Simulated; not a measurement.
# Charge state 0 of Ta_Zn in ZnS (F-43m), part 2 of 2

How does the lattice of ZnS (F-43m) respond to Ta_Zn at charge 0, and which states lie at the filling edge? The model is a cell of 54 host atoms with 1 Zn taken out and 1 Ta put in.

Plane-wave PAW DFT, r2SCAN; relaxation and single points of a defect supercell.

So far: The starting structure; Relaxation, r2SCAN.

**3. Single point**

Level of this step: plane-wave PAW DFT, r2SCAN; single point of a neutral defect supercell on the structure relaxed with r2SCAN; PAW set soft_1.

Defect states can disperse in a cell of this size, so the energy is taken again at a 2×2×2 shifted mesh, on the relaxed structure. This run also reports how far each state near the gap is spread, and the spin density at the nuclei.

The sampling is now a 2×2×2 shifted mesh.

q0_M1.point/input.yaml

```yaml
crystal:
  checkpoint: "../q0_M1.relax.run"
  host: checkpoint
basis:
  ecutwfc: 500
  xc_grid: 2
hamiltonian:
  xc: r2scan
  pseudopotentials: { kind: paw, paw: { folder: soft_1 } }
kpoints:
  mp_grid: { grid: [2, 2, 2], shift: [0.5, 0.5, 0.5] }
magnetization:
  spin_polarized: true
  initial_magnetization: 1
  spin_locking: { lock_magnetization: hard }
scf:
  occupations: { method: fermi_dirac, width: 0.01 }
  max_iter: 80
output:
  forces: true
  eigenvalues: true
  charged_corrections:
    epsilon: 6.09
    static_epsilon: 9.21
    defect_position: [0.666667, 0.333333, 0.666667]
  eigenstates: { localisation: true }
  populations: true
  efg: {}
checkpoint:
  read: "../q0_M1.relax.run"
  write: "../q0_M1.point.run"
  compress: false
  write_wavefunctions: false
  write_every: 100000
```

Started as:

```
$ dft run input.yaml --threads 8 --pin off --max-ram 15073MiB --backend cpu --events-out ev --progress --plain --runs-dir out
```

Numbers of over 12 decimals in the logs are rounded to 6 here.

What it wrote:

```text
[...]
crystal.checkpoint: the structure is that of <dir>, a `relax` run, at its step 6: its result, under r2scan at a charge of 0 e; 54 atoms read, 0 with a starting moment; crystal.structure_sha256 for this input is
Ta: output.efg is read without spin–orbit coupling, which moves field gradients at and beside such atoms by some per cent and up to a factor of two; PAW files take it under magnetization.noncollinear and magnetization.spin_orbit
[...]
Crystal: 54 atoms, lattice volume = 1057.178 Å³
Basis set: ecut = 500 eV, 26813 PW (Γ), exchange–correlation on 180×180×180 points (8 copies of the dense FFT grid, shifted against one another)
Bands: 298, of which v1, the nominal top of the filled ones, is band 244 counted from 1 (243 counted from 0)
Symmetry: 1 space group operations
[...]
k-points: 4 of 8 (time reversal used)
[...]
Stability of the state it starts from, as read at its close in the collinear treatment: not read, because the mixer in use, unlike msr1, does not test its closes by its own steps (another_mixer); its run was given moments
Starting moments: Σ|m| = 1 μB on 54 of 54 sites; this step starts from the density that it was given
[...]
SCF iter  15: F=-120919.081461 eV  HF=-120919.081461 eV  |F-HF|=3.93e-10  |Δ(HF+E_count)|=   7.95e-9  Δρ=9.29e-7 (↑9.26e-7 ↓9.29e-7)  dr2=2.96e-8  dr2_τ=1.63e-10  dr2_m=6.71e-10  M=1.000 μB ∫|m|=1.614 μB  ethr=2.05e-11  ⟨swp⟩=17.6  Hψ=13434  notcnv=0
SCF 1 converged in 15 iterations: F = -120919.081461 eV  dr2 = 2.96e-8
[...]
this state was not tested for a lower state beside it, because the mixer in use, unlike msr1, does not test its closes by its own steps (another_mixer; see scf.mixing.algorithm and scf.lower_state_search)
SCF converged after 15 iterations
Magnetization: 1.0000 μB (244.0000 up, 243.0000 down)
Absolute magnetization: 1.6360 μB (∫|ρ↑−ρ↓|, with the PAW one-centre terms)
[...]
Per-site moments (μB) at R_I (Å): [(-8.479418722658874e-5, 0.958133), (-0.00533247, 0.953191), (-2.4646017299875173e-5, 0.960078), [... 51 left out ...]
Free energy (F): -120919.081461 eV
[...]
Internal energy: -120919.081411 eV  (E = F + TS)
E sigma→0 (E₀):  -120919.081436 eV
Entropy (-TS):   -0.000049 eV (-0.001 meV/atom)
Fermi energy:    8.815650 (↑ 8.614058, ↓ 8.824965) eV
[...]
--- Forces (eV/Å), atoms counted from 1 ---
  atom   1  Zn     0.02873624     0.03214767     0.02847172
  atom   2  S     -0.03016778     0.13494511    -0.03031444
  [... 2 atoms left out ...]
  atom   5  Zn     0.02533320     0.01299842    -0.01069339
  [... 3 atoms left out ...]
  atom   9  Zn     0.03966019    -0.03915290     0.00889139
  [... 1 atom left out ...]
  atom  11  Zn     0.01086144     0.01622869     0.02234710
  [... 10 atoms left out ...]
  atom  22  S      0.02198144    -0.03630734     0.02180599
  [... 1 atom left out ...]
  atom  24  S      0.11088293     0.06026666    -0.11798437
  atom  25  Zn     0.00850607    -0.03775470     0.03886725
  [... 2 atoms left out ...]
  atom  28  S      0.04918348    -0.17969149     0.04872485
  [... 11 atoms left out ...]
  atom  40  S     -0.11889994     0.06048190     0.11086530
  [... 2 atoms left out ...]
  atom  43  Zn     0.02193822     0.01651424     0.00955457
  [... 3 atoms left out ...]
  atom  47  Ta    -0.13896038    -0.07496955    -0.13887801
  [... 7 atoms left out ...]
  max |Σ_I F_I| component: 6.24e-4 eV/Å
--- PAW observables at the nuclei: V_zz in 10²¹ V/m², potentials from the cell's mean, atoms counted from 1 ---
  [... 8 lines on atoms farther from the defect left out ...]
  atom   5  Zn V_zz =    +0.666492   η = 0.4886   by run symmetry: allowed
            electrostatic potential = -3942.646451 V   contact ρ = 169879.463119 e/Å³   contact ρ_s (e/Å³): all electrons +0.427221, valence +0.423980
  [... 6 lines on atoms farther from the defect left out ...]
  atom   9  Zn V_zz =    +0.681546   η = 0.4195   by run symmetry: allowed
[...]
atom  11  Zn V_zz =    +0.549260   η = 0.7649   by run symmetry: allowed
[...]
atom  22  S  V_zz =    -3.017203   η = 0.0401   by run symmetry: allowed
[...]
atom  24  S  V_zz =    -3.117463   η = 0.0673   by run symmetry: allowed
[...]
atom  25  Zn V_zz =    +0.672332   η = 0.4369   by run symmetry: allowed
[...]
atom  28  S  V_zz =    -3.432595   η = 0.0168   by run symmetry: allowed
[...]
atom  40  S  V_zz =    -3.112097   η = 0.0683   by run symmetry: allowed
[...]
atom  43  Zn V_zz =    +0.563742   η = 0.7269   by run symmetry: allowed
[...]
atom  47  Ta V_zz =   -15.559362   η = 0.2673   by run symmetry: allowed
[...]
--- Band table (eV; the first three rows and the last of 8) ---
[...]
[... further k-points left out ...]
--- Löwdin populations: 54 sites ---
  site symbol       q [e]    m [muB]
     0     Zn     10.6747    -0.0000
     1      S      7.1305    -0.0070
  [... 2 atoms left out ...]
     4     Zn     10.6843     0.0077
  [... 3 atoms left out ...]
     8     Zn     10.6991    -0.0147
  [... 1 atom left out ...]
    10     Zn     10.6852     0.0097
  [... 10 atoms left out ...]
    21      S      6.8401    -0.0060
  [... 1 atom left out ...]
    23      S      6.8180    -0.0057
    24     Zn     10.6990    -0.0146
  [... 2 atoms left out ...]
    27      S      6.8320    -0.0057
  [... 11 atoms left out ...]
    39      S      6.8179    -0.0057
  [... 2 atoms left out ...]
    42     Zn     10.6850     0.0098
  [... 3 atoms left out ...]
    46     Ta     12.6787     0.8727
  [... 7 atoms left out ...]
  spilling = 0.010780 (of n_electrons = 487.000000)
```

It took 5.1 min on 8 threads of Intel Xeon Platinum 8259CL at 2.50GHz (Skylake/Cascade Lake), shared host; peak memory 13 GiB; 32 min of CPU time.

Under r2SCAN at a 2×2×2 shifted mesh the largest force component on this structure is 0.18 eV/Å, so it isn't at rest in these settings.

States next to the filling edge at the first k-point, on the run's own zero (eigenstates.tsv). The participation number counts the atoms that a state is spread over, of 54; bands count from 0.

```csv
spin,band,energy (eV),occupation,participation,largest share on,share
down,237,5.158,1.00,40.1,S14,0.04
down,238,5.222,1.00,40.3,S54,0.04
down,239,5.223,1.00,40.0,S2,0.04
down,240,5.621,1.00,37.0,S8,0.04
down,241,5.623,1.00,37.2,S14,0.04
down,242,8.566,1.00,3.8,Ta47,0.50
down,243,8.892,0.00,52.2,Ta47,0.03
down,244,9.049,0.00,4.4,Ta47,0.46
down,245,9.313,0.00,9.3,Ta47,0.29
down,246,9.514,0.00,7.0,Ta47,0.35
down,247,9.607,0.00,8.6,Ta47,0.31
up,238,5.213,1.00,40.5,S54,0.04
up,239,5.221,1.00,40.0,S2,0.04
up,240,5.618,1.00,37.0,S14,0.04
up,241,5.619,1.00,37.1,S18,0.04
up,242,7.779,1.00,3.0,Ta47,0.56
up,243,8.231,1.00,3.2,Ta47,0.54
up,244,8.875,0.00,50.5,Ta47,0.05
up,245,9.214,0.00,8.8,Ta47,0.31
up,246,9.394,0.00,6.9,Ta47,0.35
up,247,9.397,0.00,6.6,Ta47,0.36
up,248,9.699,0.00,48.1,Zn15,0.03
```

Under r2SCAN at the first k-point of a 2×2×2 shifted mesh, the highest filled state is spin down, spread over 4 of 54 atoms, and the lowest empty one, 0.31 eV above it, is spin up, spread over 51 of 54 atoms.

Valence electrons by atom (Löwdin), nearest atoms first, with the excess over far atoms of the same element, which can also hold differences between inequivalent host sites (the log counts sites from 0):

```csv
atom,distance from the centre (Å),electrons,excess
Ta47,0.02,12.679,-
S40,2.36,6.818,-0.314
S24,2.37,6.818,-0.314
S28,2.40,6.832,-0.300
S22,2.40,6.840,-0.292
Zn9,3.82,10.699,0.024
Zn25,3.83,10.699,0.024
Zn11,3.83,10.685,0.010
```

The largest moments in the atoms' spheres: Ta47 0.44, Zn9 -0.01, Zn25 -0.01, Zn45 0.01, Zn29 0.01, Zn35 0.01 μB.

Contact couplings A = (2/3) μ0 ge μB gN μN ρs / (2S h), for each element's most abundant magnetic isotope:

```csv
atom,isotope,distance from the centre (Å),contact spin density (e/Å³),A (MHz)
Ta47,181Ta,0.02,-0.826,-66.4
Zn9,67Zn,3.82,-1.15,-47.9
Zn25,67Zn,3.83,-1.15,-47.7
Zn45,67Zn,3.85,0.954,39.6
Zn29,67Zn,3.86,0.948,39.4
Zn35,67Zn,3.84,0.871,36.2
Zn51,67Zn,3.84,0.867,36.0
Zn41,67Zn,3.85,0.693,28.8
Zn43,67Zn,3.83,0.620,25.8
Zn11,67Zn,3.83,0.610,25.3
```

From the caveats of place-levels on the r2SCAN run of this state at a 2×2×2 shifted mesh, each cut to its opening words:

- charge 0 (1 μB): flagged: stability check not made

**4. What came out**

* charge: 0
* total moment: 1.00 μB, locked in the input
* energy gained in the first finished relaxation of this state as set up: 0.68 eV, from the randomly displaced start
* largest displacement from the ideal sites: 0.07 Å
* neighbours of Ta47: S 2.38, S 2.38, S 2.38, S 2.40, Zn 3.82, Zn 3.82, Zn 3.82, Zn 3.82, Zn 3.84, Zn 3.84, Zn 3.84, Zn 3.84, Zn 3.84, Zn 3.85 Å
* move of Ta47 off its site: 0.02 Å
* highest filled state at the first k-point: spin down, spread over 4 of 54 atoms
* lowest empty state at the first k-point: 0.31 eV above it, spin up, spread over 51 of 54 atoms

What this shows: At charge 0 the cell relaxes by 0.68 eV from its start (a figure that depends in part on that start) in its first finished relaxation; after the last one (r2SCAN) atoms stand up to 0.07 Å from the ideal sites; at the first k-point the highest filled state is spread over 4 of 54 atoms and the lowest empty one lies 0.31 eV above it. place-levels (r2SCAN) holds charge 0 at 1 μB, and puts (+1/0) at 2.80 eV and (0/−1) at 3.12 eV above the valence top, with a gap of 2.70 eV. The energy fell by 0.685 eV from the randomly displaced start; against the sites as typed, S28 ends farthest off, by 0.07 Å, once the mean shift is taken out. Limits: r2SCAN makes the gap too small and tends to spread out bound carriers; spin–orbit coupling, which can matter with heavy atoms, is left out; force components of up to 0.18 eV/Å remain in a run at the final settings.

[Logs are printed without paths, hosts, clocks, repeated set-up lines and the standing remarks that a program may print on its own settings, such as how far it seeks lower states.]

[Hosts, paths, dates, database ids (printed as entryN), source tags and the programs' standing remarks are cut or masked in the printed files.]

[A defect's name tells the site on which it was built; relaxed atoms can leave that site.]

[For some hosts the program warned that the k-mesh of the response run may be too coarse for force constants and the static dielectric constant; such warnings are not shown here.]
